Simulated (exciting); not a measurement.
Two BSE runs for the F K edge of TlF, space group Fmmm. Run A: exciting, all-electron LAPW+lo, LDA, exchange and screened direct term (singlet BSE), 4×4×4 shifted k points, 17 conduction bands, |G+q| up to 3 bohr⁻¹, full RPA screening with nempty = 39, Lorentzian half width 0.45 eV. Run B has a fault in its input.

Energy from the Kohn–Sham onset, core level to the lowest empty state found on the meshes used; one zero for both, scaled to A's maximum:

```tsv
E (eV)	A	B
-5.5	0.01	0.00
-5.0	0.02	0.00
-4.5	0.02	0.01
-4.0	0.02	0.01
-3.5	0.03	0.01
-3.0	0.04	0.01
-2.5	0.05	0.02
-2.0	0.06	0.02
-1.5	0.10	0.03
-1.0	0.17	0.06
-0.5	0.37	0.13
0.0	0.86	0.32
0.5	0.98	0.43
1.0	0.91	0.37
1.5	0.72	0.28
2.0	0.57	0.17
2.5	0.51	0.09
3.0	0.43	0.05
3.5	0.47	0.03
4.0	0.41	0.02
4.5	0.29	0.02
5.0	0.22	0.01
5.5	0.16	0.01
6.0	0.12	0.01
6.5	0.09	0.01
7.0	0.07	0.00
7.5	0.08	0.00
8.0	0.09	0.00
8.5	0.14	0.00
9.0	0.19	0.00
9.5	0.22	0.00
10.0	0.24	0.00
10.5	0.29	0.00
11.0	0.39	0.00
11.5	0.41	0.00
12.0	0.41	0.00
12.5	0.44	0.00
13.0	0.39	0.00
13.5	0.41	0.00
14.0	0.47	0.00
14.5	0.49	0.00
15.0	0.47	0.00
15.5	0.37	0.00
16.0	0.30	0.00
16.5	0.25	0.00
17.0	0.22	0.00
17.5	0.19	0.00
18.0	0.17	0.00
18.5	0.16	0.00
19.0	0.20	0.00
19.5	0.24	0.00
20.0	0.28	0.00
20.5	0.29	0.00
```

The database entry behind the starting cell is an old determination (1935), so it need not match the best structure at ambient conditions.

**Question.** What most likely went wrong in run B?

Far too few conduction bands in the BSE (conduction bands from 17 to 1). The spectrum differs from run A by 81 % r.m.s. The highest maximum lies at 0.4 eV (0.44), against 0.3 eV (1.00). Transitions to the missing bands are absent and can't mix into the lines that are left. Other settings could leave a like mark; this is the change that was made.

Wall times in the study that this comes from, which may hold more runs than are used here (exciting, LDA, LAPW, TlF, 2 atoms, k-mesh 4×4×4), all on 2 MPI ranks of Arm Neoverse V1, shared host:

| run | empty bands | runs | wall time |
| --- | --- | --- | --- |
| SCF | – | 2 | 20 to 21 s each |
| core-level BSE | 17 | 1 | 9.7 min |
| core-level BSE, from stored matrix elements (altered settings) | 1 | 1 | 90 s |

Each time is that of one step. Some steps read the files of earlier runs, which need not all be listed here.

[Banner, clock and machine lines of the logs are left out without a mark of their own.]

[Logs are printed without paths, hosts, clocks, repeated set-up lines and the standing remarks that a program may print on its own settings, such as how far it seeks lower states.]

[Hosts, paths, dates, database ids (printed as entryN), source tags and the programs' standing remarks are cut or masked in the printed files.]
